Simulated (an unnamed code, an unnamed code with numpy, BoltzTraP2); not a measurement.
# Band extrema and thermoelectric coefficients of CdSe (Cadmoselite)

How do electrons and holes move in CdSe (Cadmoselite)? Find the band edges, their curvature and the transport coefficients against doping.

Method: DFT PBEsol, scalar-relativistic, plane waves, PAW, in the unnamed code.

Most raw output is cut from this account.

The database entry behind the starting cell differs from later determinations by our own check (inner coordinate of an old entry), so it need not match the best structure at ambient conditions.

### 1. The structure

The structure is hexagonal, space group P6_3mc (No. 186). Conventional cell: a = 4.300 Å, b = 4.300 Å, c = 7.020 Å, α = 90.00°, β = 90.00°, γ = 120.00°. Nearest to Cd lie 4 Se at 2.61 to 2.70 Å. Nearest to Se lie 4 Cd at 2.61 to 2.70 Å. Farther neighbours and most contacts between anions are not listed.

### 2. A first look on a coarse mesh

A coarse mesh with broad smearing shows cheaply whether there is a gap and how far the cell is from rest. The later settings follow from it.

File input.yaml:

```yaml
crystal:
  lattice:
    - [4.3, 0.0, 0.0]
    - [-2.15, 3.723909, 0.0]
    - [0.0, 0.0, 7.02]
  atoms:
    - { symbol: Cd, position: [0.333333, 0.666667, 0.0] }
    - { symbol: Cd, position: [0.666667, 0.333333, 0.5] }
    - { symbol: Se, position: [0.333333, 0.666667, 0.385] }
    - { symbol: Se, position: [0.666667, 0.333333, 0.885] }
kpoints:
  mp_grid: { grid: [6, 6, 4] }
hamiltonian:
  xc: pbesol
scf:
  occupations: { method: gaussian, width: 0.05 }
output:
  forces: true
  stress: true
  eigenvalues: true
```

Started as:

```sh
> dft run input.yaml --threads 4 --pin off --max-ram 9216MiB --backend cpu --events-out ev --progress --plain --runs-dir out
```

It took 2.1 s on 4 threads of Arm Neoverse V2, shared host; peak memory 0.42 GiB.

Numbers from this step:

```
free energy                         : -27218.7930 eV
pressure                            : 0.1616 GPa
energy per atom                     : -6804.6982 eV
volume per atom                     : 28.10 Å³
VBM k                               : 0, 0, 0
CBM k                               : 0, 0, 0
gap on the ground-state mesh        : 0.5769 eV
direct gap on the ground-state mesh : 0.5769 eV
```

Force by atom:

| atom | x (eV/Å) | y (eV/Å) | z (eV/Å) | size |
| --- | --- | --- | --- | --- |
| Cd1 | 0.000 | 0.000 | 0.266 | 0.266 |
| Cd2 | 0.000 | 0.000 | 0.266 | 0.266 |
| Se3 | 0.000 | 0.000 | -0.266 | 0.266 |
| Se4 | 0.000 | 0.000 | -0.266 | 0.266 |

The cell starts near rest (0.2 GPa), and the mesh shows a gap of 0.58 eV.

### 3. Run at the given cell

The cell keeps its given size, so that the results do not carry the functional's error in volume. The ions relax in it.

input.yaml, the sections that differ from step 2:

```yaml
kpoints:
  mp_grid: { grid: [9, 9, 6] }
scf:
  occupations: { method: gaussian, width: 0.02 }
output:
  forces: true
  stress: true
  eigenvalues: true
  populations: true
  write_density: true
  write_potential: true
  elf: true
  volumetric_format: npy
relax:
  adjacent_minimum: "off"
  f_tol: 0.001
  max_steps: 60
# crystal, hamiltonian: as in step 2
```

The job ended after 23 s (4 threads; peak memory 0.54 GiB; 89 s of CPU time).

Relaxation path:

| step | energy less that of the first step (eV) | largest force component (eV/Å) |
| --- | --- | --- |
| 1 | 0.0000 | 0.2643 |
| 2 | -0.0182 | 0.0071 |
| 3 | -0.0182 | 0.0069 |
| 4 | -0.0182 | 0.0004 |
| 5 | -0.0182 | 0.0004 |

The run keeps the 12 symmetry operations that it works with, so distortions that break them were not tested.

The atoms that moved most (Å):

| atom | dx | dy | dz | length |
| --- | --- | --- | --- | --- |
| Se3 | 0.000 | 0.000 | -0.033 | 0.033 |
| Cd2 | 0.000 | 0.000 | 0.033 | 0.033 |
| Cd1 | 0.000 | 0.000 | 0.033 | 0.033 |
| Se4 | 0.000 | 0.000 | -0.033 | 0.033 |

Final coordinates:

```cif
data_structure
_symmetry_space_group_name_H-M 'P 1'
_symmetry_Int_Tables_number 1
_cell_length_a 4.3000
_cell_length_b 4.3000
_cell_length_c 7.0200
_cell_angle_alpha 90.000
_cell_angle_beta 90.000
_cell_angle_gamma 120.000
_cell_volume 112.41
loop_
_atom_site_label
_atom_site_type_symbol
_atom_site_fract_x
_atom_site_fract_y
_atom_site_fract_z
_atom_site_occupancy
Cd1 Cd 0.33333 0.66667 0.00468 1
Cd2 Cd 0.66667 0.33333 0.50468 1
Se3 Se 0.33333 0.66667 0.38032 1
Se4 Se 0.66667 0.33333 0.88032 1
```

This step gave:

| Quantity | Value |
| --- | --- |
| free energy | -27218.8165 eV |
| pressure | 0.05674 GPa |
| energy per atom | -6804.7041 eV |
| gap on the ground-state mesh | 0.5405 eV |
| direct gap on the ground-state mesh | 0.5405 eV |

ELF in the ac plane at fractional y = 0.333, with atoms of Cd and Se within 0.2 Å of it. It is the smooth field of the valence electrons, not physical close to the nuclei.

Ten even steps from '0' (0.02) to '9' (0.87), each cell a mean:
```
21112588877886
31113688534887
41113788413788
41013688646887
31002578888886
10001367888864
00000123444332
00000111222111
10001113454321
12221124687531
24543125798531
36664224687521
57775313455322
57776322233213
56766421111113
45654311111012
23432100000001
11211000000000
01110000000000
11111113344321
11111246777642
21111368888874
```
Columns run along a (4.3 Å), rows up along c (7.0 Å). Atoms in or near the plane, at fractional coordinates: Cd at (0.67, 0.50), Se at (0.67, 0.88).

Electrostatic potential energy in the ac plane at fractional y = 0.333, with atoms of Cd and Se within 0.2 Å of it. With pseudopotentials it is smooth inside the atoms' cores, unlike the true potential.

Ten even steps from '0' (-18 eV) to '9' (12 eV), each cell a mean:
```
88888873232268
98889852455248
99999852566337
99999862354248
99999984222379
99999998656789
99999998877899
99999987555789
99999873101368
99999851000047
99999840000037
99999851000047
98889873101268
98889986534689
99899998888899
99999999999999
99999999999999
99999999999999
99999999999999
99889999999999
98888999888999
88888987544689
```
Columns run along a (4.3 Å; values clipped at the 3rd and 97th percentile), rows up along c (7.0 Å). Atoms in or near the plane, at fractional coordinates: Cd at (0.67, 0.50), Se at (0.67, 0.88).

Valence density in the ac plane at fractional y = 0.333, with atoms of Cd and Se within 0.2 Å of it. It is the smooth field of the valence electrons, not physical close to the nuclei.

Ten steps, logarithmic in the rise over the least value, from '0' (0 e/Å³) to '9' (34 e/Å³), each cell a mean:
```
00000112454311
00000124787421
00000124898521
00000013676421
00000012343210
00000001122100
00000001111100
00000001222100
00000012455310
00000014787521
00000125898631
00000125787521
00110013565311
01110001222100
00000000000000
00000000000000
00000000000000
00000000000000
00000000000000
00000000000000
00000000111000
00000011222110
```
Columns run along a (4.3 Å), rows up along c (7.0 Å). Atoms in or near the plane, at fractional coordinates: Cd at (0.67, 0.50), Se at (0.67, 0.88).

### 4. Band mesh and path

A mesh of 18×18×8 points at fixed density shows where the extrema lie and feeds the interpolation.

File input.yaml:

```yaml
crystal:
  lattice:
    - [4.2999998636, 0.0, 0.0]
    - [-2.1499999318, 3.7239091181, 0.0]
    - [0.0, 0.0, 7.02]
  atoms:
    - { symbol: Cd, position: [0.3333333333, 0.6666666667, 0.0046827954] }
    - { symbol: Cd, position: [0.6666666667, 0.3333333333, 0.5046827954] }
    - { symbol: Se, position: [0.3333333333, 0.6666666667, 0.3803172046] }
    - { symbol: Se, position: [0.6666666667, 0.3333333333, 0.8803172046] }
kpoints:
  mp_grid: { grid: [9, 9, 6] }
  band_path:
    path:
      - [[0.0, 0.0, 0.0], [0.5, 0.0, 0.0], [0.33333333, 0.33333333, 0.0], [0.0, 0.0, 0.0], [0.0, 0.0, 0.5], [0.5, 0.0, 0.5], [0.33333333, 0.33333333, 0.5], [0.0, 0.0, 0.5]]
      - [[0.5, 0.0, 0.5], [0.5, 0.0, 0.0]]
      - [[0.33333333, 0.33333333, 0.5], [0.33333333, 0.33333333, 0.0]]
    npoints: 8
hamiltonian:
  xc: pbesol
scf:
  occupations: { method: gaussian, width: 0.01 }
  n_extra_bands: 10
output:
  eigenvalues: true
  boltztrap: { nscf_kmesh: [18, 18, 8] }
checkpoint:
  read: start.run
  write: ck
  compress: false
  write_wavefunctions: false
  write_every: 100000
```

Wall time 24 s (4 threads); peak memory 0.72 GiB; 94 s of CPU time.

This step gave:

```
free energy : -27218.8166 eV
```

The electronic bands at the labelled points (eV, zero at the Fermi level of the run; v1 is the highest filled band, c1 the lowest empty one):

| point | v4 | v3 | v2 | v1 | c1 | c2 | c3 | c4 |
| --- | --- | --- | --- | --- | --- | --- | --- | --- |
| Γ | -1.04 | -0.32 | -0.27 | -0.27 | 0.27 | 1.83 | 5.53 | 5.53 |
| halfway | -2.44 | -1.65 | -0.80 | -0.66 | 2.23 | 3.13 | 4.78 | 5.55 |
| M | -2.97 | -2.15 | -1.64 | -1.04 | 2.85 | 2.97 | 4.39 | 5.78 |
| halfway | -3.00 | -2.49 | -1.77 | -1.55 | 3.58 | 3.92 | 4.15 | 5.76 |
| K | -3.37 | -2.18 | -2.18 | -1.98 | 3.83 | 4.46 | 4.46 | 6.62 |
| halfway | -2.80 | -1.99 | -0.98 | -0.92 | 2.68 | 3.77 | 4.72 | 5.03 |
| Γ | -1.04 | -0.32 | -0.27 | -0.27 | 0.27 | 1.83 | 5.53 | 5.53 |
| halfway | -0.94 | -0.94 | -0.39 | -0.39 | 1.36 | 1.93 | 5.36 | 5.62 |
| A | -0.68 | -0.68 | -0.68 | -0.68 | 2.01 | 2.01 | 5.47 | 5.47 |
| halfway | -1.67 | -1.67 | -1.19 | -1.19 | 3.01 | 3.01 | 4.63 | 4.63 |
| L | -1.66 | -1.66 | -1.64 | -1.64 | 2.56 | 2.56 | 4.50 | 4.50 |
| halfway | -2.29 | -2.29 | -1.47 | -1.47 | 3.08 | 3.08 | 4.93 | 4.93 |
| H | -2.75 | -2.75 | -1.41 | -1.41 | 3.40 | 3.40 | 5.42 | 5.42 |
| halfway | -1.68 | -1.68 | -1.51 | -1.51 | 3.37 | 3.37 | 4.63 | 4.63 |
| A | -0.68 | -0.68 | -0.68 | -0.68 | 2.01 | 2.01 | 5.47 | 5.47 |
| jump to L | -1.66 | -1.66 | -1.64 | -1.64 | 2.56 | 2.56 | 4.50 | 4.50 |
| halfway | -2.49 | -2.01 | -1.43 | -1.23 | 2.42 | 3.00 | 4.82 | 4.85 |
| M | -2.97 | -2.15 | -1.64 | -1.04 | 2.85 | 2.97 | 4.39 | 5.78 |
| jump to H | -2.75 | -2.75 | -1.41 | -1.41 | 3.40 | 3.40 | 5.42 | 5.42 |
| halfway | -3.20 | -2.23 | -1.80 | -1.80 | 3.95 | 3.95 | 4.30 | 6.07 |
| K | -3.37 | -2.18 | -2.18 | -1.98 | 3.83 | 4.46 | 4.46 | 6.62 |

On this path the gap is direct, 0.54 eV, with the valence top at Γ and the conduction bottom at Γ.

### 5. Effective masses

Central differences along 13 directions give the curvature at each extremum. Two step lengths are used, which the caption names.

input.yaml, the sections that differ from step 4:

```yaml
kpoints:
  mp_grid: { grid: [9, 9, 6] }
output:
  eigenvalues: true
  eigenstates:
    kpoints:
      - [0.0, 0.0, 0.0]
      - [0.00547493, -0.002737465, 0.0]
      - [0.0, 0.004741428, 0.0]
      - [0.0, 0.0, 0.008938142]
      - [0.00387136, 0.001417016, 0.0]
      - [0.00387136, -0.005288376, 0.0]
      - [0.00387136, -0.00193568, 0.006320221]
      - [0.00387136, -0.00193568, -0.006320221]
      [... 98 more points cut here ...]
# crystal, hamiltonian, scf, checkpoint: as in step 4
```

The job ended after 13 s (4 threads; peak memory 0.57 GiB).

Numbers from this step:

```
gap                             : 0.5405 eV
least direct gap at the extrema : 0.5405 eV
```

Principal masses from central differences at 0.008 and 0.03 1/Å; none where several bands meet, where no mass tensor could be fitted or where the gap at the point is too small for a parabola. Band extrema:

| band | point | k1 | k2 | k3 | valleys in the zone | degeneracy | E - E_VBM (eV) | direct gap there (eV) | m1 (m_e) | m2 (m_e) | m3 (m_e) | DOS mass of one valley (m_e) | conductivity mass (m_e) | non-parabolicity (1/eV) |
| --- | --- | --- | --- | --- | --- | --- | --- | --- | --- | --- | --- | --- | --- | --- |
| conduction | Γ | 0 | 0 | 0 | 1 | 1 | 0.5405 | 0.5405 | 0.0535 | 0.0552 | 0.0552 | 0.0546 | 0.0546 | 1.7 |
| valence | Γ | 0 | 0 | 0 | 1 | 2 | 0 | 0.5405 | - | - | - | - | - | - |

Cartesian directions of the cell. Directional masses, by row:

| band | point | branch from the edge | offset from the edge (eV) | m along 100 (m_e) | m along 010 (m_e) | m along 001 (m_e) | m along 110 (m_e) | m along 101 (m_e) | m along 011 (m_e) | m along 111 (m_e) |
| --- | --- | --- | --- | --- | --- | --- | --- | --- | --- | --- |
| conduction | Γ | 1 | 0 | 0.0552 | 0.0552 | 0.0535 | 0.0552 | 0.0543 | 0.0543 | 0.0546 |
| valence | Γ | 1 | 0 | 1.42 | 1.43 | 1.45 | 1.43 | 1.44 | 1.44 | 1.43 |
| valence | Γ | 2 | 0 | 0.0579 | 0.0579 | 1.45 | 0.0579 | 0.115 | 0.115 | 0.0871 |
| valence | Γ | 3 | 0.0534 | 0.554 | 0.554 | 0.0521 | 0.554 | 0.0926 | 0.0926 | 0.127 |

The band alignment (eV, zero at the valence-band maximum):

|  | energy (eV) |
| --- | --- |
| conduction Γ | 0.54 |
| valence Γ | 0.00 |
| valence Γ | 0.00 |
| valence Γ | -0.05 |

The refined gap is 0.540 eV, within a few meV of the value on the ground-state mesh.

### 6. Transport from the interpolated bands

Boltzmann transport with one relaxation time: doping only moves the chemical potential, and τ drops out of the Seebeck and Hall coefficients.

This step: DFT PBEsol, scalar-relativistic, plane waves, PAW (unnamed code with numpy post-processing).

This step gave:

| Item | Value |
| --- | --- |
| hole density-of-states mass at 300 K | 1.68 m_e, all valleys |
| electron density-of-states mass at 300 K | 0.0688 m_e, all valleys; rough where light |
| gap used | 0.5405 eV |

Rigid bands, constant relaxation time; rows that the mesh does not resolve are left out; y agrees with x. Transport, by row:

| T (K) | doping (cm^-3, + holes) | mu - E_VBM (eV) | S x (uV/K) | S z (uV/K) | sigma/tau x (1/(Ω m s)) | sigma/tau z (1/(Ω m s)) | kappa_e/tau x (W/(m K s)) | kappa_e/tau z (W/(m K s)) | S² sigma/tau x (W/(m K² s)) | S² sigma/tau z (W/(m K² s)) | R_H, B along z (cm³/C) | Lorenz number (1e-8 V²/K²) | conductivity mass (m_e) | minority/majority carriers | mean S with tau ~ 1/DOS (uV/K) |
| --- | --- | --- | --- | --- | --- | --- | --- | --- | --- | --- | --- | --- | --- | --- | --- |
| 300 | -3.00e20 | 1.551 | -11.7 | -11.5 | 2.90e19 | 3.24e19 | 2.10e14 | 2.37e14 | 3.94e9 | 4.30e9 | -0.0208 | 2.43 | 0.281 | 1.60e-27 | 2.4 |
| 300 | -1.00e20 | 1.189 | -16.4 | -17.2 | 1.43e19 | 1.60e19 | 1.04e14 | 1.18e14 | 3.82e9 | 4.73e9 | -0.0628 | 2.45 | 0.19 | 5.90e-21 | 1.3 |
| 300 | -3.00e19 | 0.9128 | -28.6 | -31.2 | 6.40e18 | 6.77e18 | 4.66e13 | 5.03e13 | 5.25e9 | 6.59e9 | -0.21 | 2.44 | 0.13 | 8.50e-16 | -3.5 |
| 300 | 1.00e17 | 0.163 | 754.5 | 771.6 | 2.82e15 | 2.06e15 | 1.62e10 | 1.31e10 | 1.61e9 | 1.22e9 | 89.9 | 1.97 | 1.1 | 2.10e-6 | 695.1 |
| 300 | 1.00e18 | 0.1033 | 556.3 | 573.4 | 2.82e16 | 2.06e16 | 1.61e11 | 1.30e11 | 8.73e9 | 6.76e9 | 8.99 | 1.96 | 1.1 | 2.00e-8 | 505.3 |
| 300 | 3.00e18 | 0.0746 | 462 | 479.1 | 8.45e16 | 6.17e16 | 4.84e11 | 3.91e11 | 1.80e10 | 1.42e10 | 3 | 1.96 | 1.1 | 2.20e-9 | 411.2 |
| 300 | 1.00e19 | 0.0423 | 359.4 | 376.5 | 2.81e17 | 2.06e17 | 1.62e12 | 1.31e12 | 3.63e10 | 2.92e10 | 0.897 | 1.98 | 1.1 | 1.90e-10 | 308.9 |
| 300 | 3.00e19 | 0.0107 | 268.2 | 285.3 | 8.37e17 | 6.22e17 | 4.94e12 | 3.99e12 | 6.02e10 | 5.07e10 | 0.298 | 2.01 | 1.1 | 1.90e-11 | 218.5 |
| 300 | 1.00e20 | -0.0312 | 176.5 | 192.6 | 2.71e18 | 2.11e18 | 1.70e13 | 1.38e13 | 8.45e10 | 7.84e10 | 0.0894 | 2.11 | 1.12 | 1.10e-12 | 129.4 |
| 300 | 3.00e20 | -0.0863 | 111.2 | 122 | 7.71e18 | 6.57e18 | 5.17e13 | 4.42e13 | 9.54e10 | 9.78e10 | 0.0311 | 2.24 | 1.15 | 4.40e-14 | 72.3 |
| 300 | 1.00e21 | -0.1903 | 59.5 | 66.3 | 2.48e19 | 2.32e19 | 1.70e14 | 1.63e14 | 8.77e10 | 1.02e11 | 0.00988 | 2.31 | 1.16 | 2.40e-16 | 40 |
| 600 | -3.00e20 | 1.545 | -23.7 | -23 | 2.87e19 | 3.21e19 | 4.17e14 | 4.66e14 | 1.61e10 | 1.69e10 | -0.021 | 2.42 | 0.283 | 5.90e-14 | 4.7 |
| 600 | -1.00e20 | 1.181 | -34.2 | -35.5 | 1.41e19 | 1.58e19 | 2.05e14 | 2.28e14 | 1.65e10 | 1.99e10 | -0.0634 | 2.41 | 0.192 | 2.00e-10 | 0.7 |
| 600 | -3.00e19 | 0.9014 | -55.7 | -59.3 | 6.26e18 | 6.68e18 | 8.69e13 | 9.33e13 | 1.94e10 | 2.35e10 | -0.213 | 2.32 | 0.132 | 1.50e-7 | -9.3 |
| 600 | -1.00e19 | 0.7316 | -95.4 | -98.3 | 2.70e18 | 2.77e18 | 3.44e13 | 3.60e13 | 2.45e10 | 2.68e10 | -0.639 | 2.14 | 0.104 | 1.20e-5 | -30.3 |
| 600 | -1.00e18 | 0.534 | -247.9 | -250.4 | 3.31e17 | 3.32e17 | 3.82e12 | 3.91e12 | 2.03e10 | 2.08e10 | -6.34 | 1.94 | 0.0855 | 0.0054 | -188.1 |
| 600 | -1.00e17 | 0.4244 | -377.5 | -384.5 | 5.02e16 | 5.01e16 | 1.78e12 | 1.63e12 | 7.15e9 | 7.41e9 | -41.7 | 5.76 | - | 0.31 | -351.4 |
| 600 | 1.00e17 | 0.364 | -245.3 | -279.3 | 1.94e16 | 1.89e16 | 3.48e12 | 3.14e12 | 1.17e9 | 1.47e9 | -86.7 | 29.2 | - | 0.32 | -450.7 |
| 600 | 1.00e18 | 0.2642 | 552.8 | 549.7 | 2.86e16 | 2.44e16 | 2.57e12 | 2.58e12 | 8.73e9 | 7.37e9 | 1.8 | 15.8 | 1.04 | 0.0067 | -522.1 |
| 600 | 3.00e18 | 0.2075 | 552.5 | 567.1 | 7.92e16 | 6.67e16 | 1.74e12 | 1.66e12 | 2.42e10 | 2.15e10 | 2.78 | 3.8 | 1.13 | 7.50e-4 | -165.2 |
| 600 | 1.00e19 | 0.1445 | 461 | 477.9 | 2.61e17 | 2.20e17 | 3.31e12 | 2.99e12 | 5.55e10 | 5.03e10 | 0.925 | 2.16 | 1.14 | 6.70e-5 | 288.2 |
| 600 | 3.00e19 | 0.0857 | 368.8 | 385.6 | 7.80e17 | 6.61e17 | 9.29e12 | 8.32e12 | 1.06e11 | 9.83e10 | 0.311 | 2.02 | 1.14 | 7.20e-6 | 299.6 |
| 600 | 1.00e20 | 0.0166 | 269.8 | 285.6 | 2.58e18 | 2.22e18 | 3.08e13 | 2.78e13 | 1.87e11 | 1.81e11 | 0.094 | 2.02 | 1.15 | 5.60e-7 | 215.3 |
| 600 | 3.00e20 | -0.0587 | 186.7 | 199.9 | 7.57e18 | 6.79e18 | 9.25e13 | 8.55e13 | 2.64e11 | 2.71e11 | 0.0319 | 2.06 | 1.16 | 4.40e-8 | 139.2 |
| 600 | 1.00e21 | -0.1779 | 109.4 | 118.8 | 2.44e19 | 2.36e19 | 3.13e14 | 3.02e14 | 2.92e11 | 3.33e11 | 0.00985 | 2.13 | 1.17 | 1.30e-9 | 75.7 |
| 900 | -1.00e20 | 1.167 | -51.7 | -53.2 | 1.39e19 | 1.55e19 | 2.97e14 | 3.28e14 | 3.71e10 | 4.40e10 | -0.0644 | 2.37 | 0.195 | 9.50e-7 | -0.8 |
| 900 | -3.00e19 | 0.8823 | -83.8 | -88.1 | 6.00e18 | 6.43e18 | 1.20e14 | 1.29e14 | 4.21e10 | 4.98e10 | -0.218 | 2.22 | 0.138 | 1.20e-4 | -19.5 |
| 900 | -1.00e19 | 0.7044 | -136 | -140.3 | 2.50e18 | 2.60e18 | 4.66e13 | 4.94e13 | 4.63e10 | 5.12e10 | -0.652 | 2.08 | 0.112 | 0.0037 | -62.3 |
| 900 | -3.00e18 | 0.5724 | -207.8 | -212.3 | 9.00e17 | 9.21e17 | 2.05e13 | 2.10e13 | 3.89e10 | 4.15e10 | -2.02 | 2.53 | - | 0.063 | -146 |
| 900 | -1.00e18 | 0.5016 | -242.8 | -249.4 | 4.48e17 | 4.55e17 | 1.97e13 | 1.93e13 | 2.64e10 | 2.83e10 | -4.08 | 4.83 | - | 0.34 | -208.2 |
| 900 | -1.00e17 | 0.4615 | -235.8 | -246 | 2.99e17 | 3.02e17 | 2.43e13 | 2.35e13 | 1.66e10 | 1.83e10 | -5.88 | 8.91 | - | 0.89 | -247.4 |
| 900 | 1.00e17 | 0.4525 | -227.9 | -239.4 | 2.74e17 | 2.76e17 | 2.59e13 | 2.49e13 | 1.42e10 | 1.58e10 | -6.3 | 10.3 | - | 0.9 | -256.7 |
| 900 | 1.00e18 | 0.4151 | -154.5 | -173.1 | 1.99e17 | 1.98e17 | 3.36e13 | 3.24e13 | 4.75e9 | 5.94e9 | -7.56 | 18.6 | - | 0.35 | -294.6 |
| 900 | 3.00e18 | 0.3569 | 111.4 | 86.8 | 1.60e17 | 1.54e17 | 4.13e13 | 4.10e13 | 1.99e9 | 1.16e9 | -5.15 | 29 | - | 0.081 | -351.3 |
| 900 | 1.00e19 | 0.2689 | 425.3 | 427.4 | 2.78e17 | 2.56e17 | 2.73e13 | 2.79e13 | 5.04e10 | 4.67e10 | 0.135 | 11.3 | 1.05 | 0.0086 | -386 |
| 900 | 3.00e19 | 0.1828 | 415.9 | 428.4 | 7.60e17 | 6.93e17 | 2.13e13 | 2.07e13 | 1.31e11 | 1.27e11 | 0.283 | 3.18 | 1.15 | 9.60e-4 | -136.1 |
| 900 | 1.00e20 | 0.0843 | 325.2 | 338.4 | 2.49e18 | 2.29e18 | 4.59e13 | 4.27e13 | 2.64e11 | 2.62e11 | 0.095 | 2.05 | 1.16 | 8.10e-5 | 190 |
| 900 | 3.00e20 | -0.0154 | 237.3 | 249.1 | 7.39e18 | 6.93e18 | 1.32e14 | 1.23e14 | 4.16e11 | 4.30e11 | 0.0322 | 1.98 | 1.17 | 7.50e-6 | 178.2 |
| 900 | 1.00e21 | -0.1555 | 149.8 | 157.4 | 2.40e19 | 2.36e19 | 4.44e14 | 4.21e14 | 5.38e11 | 5.85e11 | 0.00977 | 2.03 | 1.18 | 3.70e-7 | 105.8 |

Mean of the diagonal. Seebeck coefficient against p-type doping:

| p-type doping (cm^-3) | 300 K (μV/K) | 600 K (μV/K) | 900 K (μV/K) |
| --- | --- | --- | --- |
| 1.0e17 | 760 | -257 | -232 |
| 1.0e18 | 562 | 552 | -161 |
| 3.0e18 | 468 | 557 | 103 |
| 1.0e19 | 365 | 467 | 426 |
| 3.0e19 | 274 | 374 | 420 |
| 1.0e20 | 182 | 275 | 330 |
| 3.0e20 | 115 | 191 | 241 |
| 1.0e21 | 61.8 | 112 | 152 |

Table of density of states by energy, zero at the valence-band maximum; read off at these points:

| energy (eV) | density of states (states/eV/cell) |
| --- | --- |
| -1.50 | 3.82 |
| -1.46 | 4.37 |
| -1.40 | 3.84 |
| -1.30 | 5.50 |
| -1.20 | 5.63 |
| -1.16 | 6.45 |
| -1.10 | 5.37 |
| -1.00 | 4.90 |
| -0.90 | 4.21 |
| -0.80 | 3.75 |
| -0.70 | 2.91 |
| -0.60 | 2.40 |
| -0.50 | 1.91 |
| -0.40 | 1.59 |
| -0.30 | 1.29 |
| -0.20 | 1.03 |
| -0.10 | 0.621 |
| 0.00 | 0.059 |
| 0.10 | 0 |
| 0.20 | 0 |
| 0.30 | 0 |
| 0.40 | 0 |
| 0.50 | 0 |
| 0.60 | 0.00300 |
| 0.70 | 0.00900 |
| 0.80 | 0.014 |
| 0.90 | 0.012 |
| 1.00 | 0.024 |
| 1.10 | 0.025 |
| 1.20 | 0.0470 |
| 1.30 | 0.043 |
| 1.40 | 0.0660 |
| 1.50 | 0.079 |
| 1.60 | 0.083 |
| 1.70 | 0.110 |
| 1.80 | 0.145 |
| 1.90 | 0.134 |
| 2.00 | 0.172 |

The hot, lightly doped rows show conduction by both carriers. Its onset is set by the gap, which a semilocal level does not get right.

Settings: bands on 18×18×8 points, 1202 star functions (5 a point), sums on 105×105×55; no shift of the gap.

The thermal density-of-states mass of electrons, 0.069 mₑ, differs from 0.055 mₑ from the curvature and the valley count: the sum on the mesh is rough for so light a band.

[end of part 1 of 2]

[Launcher and loader lines and one remark on files are left out of these logs.]

[Logs are printed without paths, hosts, clocks, repeated set-up lines and the standing remarks that a program may print on its own settings, such as how far it seeks lower states.]

[Hosts, paths, dates, database ids (printed as entryN), source tags and the programs' standing remarks are cut or masked in the printed files.]
